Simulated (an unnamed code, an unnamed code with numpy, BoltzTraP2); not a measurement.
# KBr: electron mobility, acoustic against temperature, fitted and tested on a withheld row

System: KBr, 1 K and 1 Br in the cell, space group Fm-3m. Cell as run: a = 4.505, b = 4.505, c = 4.505 Å, angles 60.0, 60.0, 60.0°, 2 atoms. From the study “What limits the mobility in KBr”.

Method: DFT LDA, scalar-relativistic, plane waves, PAW (unnamed code). Settings shared by all rows: cutoff 420 eV. The relaxation-time mobilities include in-scattering, computed again from the inputs after a first pass without it. The continuum model cannot tell whether a carrier traps itself on a few atoms, as holes do in many halides and oxides. Two models stand side by side: the polaron model dresses the carrier and counts polar modes alone, while the relaxation-time model keeps the bare mass and adds acoustic and impurity scattering, so their mobilities need not agree. Hellwarth's formula also reads low where kT is well under the phonon energy, by about 3kT/2ħω. These are closed-form models on parabolic, isotropic bands, good for trends.

Models at n = N_ionised = 1e16 cm^-3; no intervalley or optical deformation scattering.

Computed values, one withheld:

```tsv
temperature (K)	electron mobility, acoustic (cm²/Vs)
100	110000
150	60100
200	39100
300	21300
400	13800
500	9890
700	?
```

What electron mobility, acoustic should the row at temperature = 700 K hold? Fit a suitable law to the other rows.

**Law.** Phonon-limited mobilities often follow a power of the temperature over a limited range, a straight line of ln μ against ln T. Only rows from 200 K up are used. In symbols, ln μ = c0 + c1 ln T, with electron mobility, acoustic in cm²/Vs.

**Fit.** Least squares on 4 rows: the means are 5.80205 for ln T and 9.81803 for ln μ; the sums about the means are Sxx = 0.469506 and Sxy = -0.704726. So c1 = Sxy/Sxx = -1.501 and c0 = 9.81803 − c1 × 5.80205 = 18.527.

```tsv
temperature (K)	ln T	ln μ	computed	fit	computed − fit
200	5.2983	10.5739	39100	39114.6	-14.6
300	5.7038	9.9665	21300	21281.6	18.4
400	5.9915	9.5324	13800	13818.4	-18.4
500	6.2146	9.1993	9890	9886.1	3.9
```

The exponent is c1 = -1.5, so μ goes as T^-1.5 over this range. This recovers the T^(−3/2) law that the deformation-potential formula has built in.

**Prediction.** At temperature = 700 K, ln T = 6.5511, the fit gives ln μ = 8.6938, so the law predicts 5965.8 cm²/Vs. The computed value is 5970 cm²/Vs, 4.2 above the prediction. The row lies beyond the fitted rows, so this is an extrapolation.

Wall times in the study that this comes from, which may hold more runs than are used here (LDA, KBr, 2 atoms), all on 2 threads of Intel Xeon Platinum 8488C (Sapphire Rapids), shared host:

| program | run | k-mesh | cutoff | dense mesh | runs | wall time |
| --- | --- | --- | --- | --- | --- | --- |
| unnamed code | SCF | 6×6×6 | 420 eV | – | 1 | 0.43 s |
| unnamed code | cell relaxation | 6×6×6 | 420 eV | – | 3 | 1.5 to 2 s each |
| unnamed code | SCF, dense-mesh levels and bands, from a saved state | 6×6×6 | 420 eV | 18×18×18 | 1 | 2.5 s |
| unnamed code | SCF and states at listed k-points, from a saved state | 6×6×6 | 420 eV | – | 1 | 1.6 s |
| BoltzTraP2 | BoltzTraP2 interpolation and integration | – | – | 18×18×18 | 1 | 6.4 s |
| unnamed code | SCF and states at listed k-points | 6×6×6 | 420 eV | – | 6 | 0.58 to 0.9 s each |
| unnamed code | DFPT phonons | 6×6×6 | 420 eV | – | 1 | 8.3 s |

[Launcher and loader lines and one remark on files are left out of these logs.]

[Logs are printed without paths, hosts, clocks, repeated set-up lines and the standing remarks that a program may print on its own settings, such as how far it seeks lower states.]

[Hosts, paths, dates, database ids (printed as entryN), source tags and the programs' standing remarks are cut or masked in the printed files.]
